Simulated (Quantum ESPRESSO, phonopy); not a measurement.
## RbCl: gap against volume, fitted and tested on a withheld row

The database entry behind the starting cell differs from later determinations by our own check (about 0.5 % short), so it need not match the best structure at ambient conditions.

System: RbCl, 1 Rb and 1 Cl in the cell, space group Fm-3m. From the study “RbCl (Fm-3m): a volume series of phonon spectra”.

Method: DFT LDA, scalar-relativistic, plane waves, GBRV ultrasoft pseudopotentials (Quantum ESPRESSO 7.5). Settings shared by all rows: cutoff 40 Ry. The supercell is 7.5 Å across at its narrowest and was not tested against a larger one: only its own wavevectors are exact, and acoustic branches between them, with the entropy at low temperature, can be off.

The table, with one value held back:

```
volume (Å³/atom)  gap (eV)
          31.403     4.957
          31.889     4.904
          32.374     4.853
           32.86     4.803
          33.346         ?
          33.993     4.694
```

Q: Choose a law, fit it, and give the withheld gap (volume = 33.346 Å³/atom).

**Law.** While the same band edges bound the gap, it moves smoothly with the deformation; a parabola in u = ln(V/32.86) holds the slope and its change. In symbols, E_g = c0 + c1 u + c2 u², with gap in eV.

**Fit.** Least squares on 5 rows gives c0 = 4.80322, c1 = -3.29531 and c2 = 2.13288.

```
volume (Å³/atom)          u  computed     fit  computed − fit
          31.403  -0.045353     4.957  4.9571         -0.0001
          31.889  -0.029995     4.904  4.9040          0.0000
          32.374    -0.0149     4.853  4.8528          0.0002
           32.86          0     4.803  4.8032         -0.0002
          33.993   0.033899     4.694  4.6940          0.0000
```

The slope at u = 0 is -3.3 eV per unit of ln V, the volume deformation potential of the gap.

**Prediction.** At volume = 33.346 Å³/atom, u = 0.014682, so the law predicts 4.7553 eV. The computed value is 4.755 eV, within one unit of its last digit of the prediction. The row lies between fitted rows, so this is an interpolation. The miss is of the size of the rounding of the printed values.

Measured cost of this study's runs, whether or not they are used above (LDA, RbCl, cutoff 40 Ry), on shared hosts:

| program | run | atoms | k-mesh | supercell | hardware | runs | wall time |
| --- | --- | --- | --- | --- | --- | --- | --- |
| Quantum ESPRESSO's pw.x | SCF | 2 | 6×6×6 | – | 8 MPI ranks of Arm Neoverse N1 | 7 | 3.5 to 4.1 s each |
| Quantum ESPRESSO's pw.x | cell relaxation | 2 | 6×6×6 | – | 8 MPI ranks of Arm Neoverse N1 | 1 | 23 s |
| Quantum ESPRESSO's ph.x | phonons by linear response | 2 | 6×6×6 | – | 8 MPI ranks of Arm Neoverse N1 | 6 | 69 to 72 s each |
| Quantum ESPRESSO's pw.x | SCF | 16 in the unit cell | 3×3×3 | 2×2×2 | 4 MPI ranks of Arm Neoverse N1 | 7 | 2.8 to 3 min each |

Each time is that of one step. Some steps read the files of earlier runs, which need not all be listed here.

[Logs are printed without paths, hosts, clocks, repeated set-up lines and the standing remarks that a program may print on its own settings, such as how far it seeks lower states.]

[Hosts, paths, dates, database ids (printed as entryN), source tags and the programs' standing remarks are cut or masked in the printed files.]

[A step with changed settings may run another functional than the one named; its input shows which.]
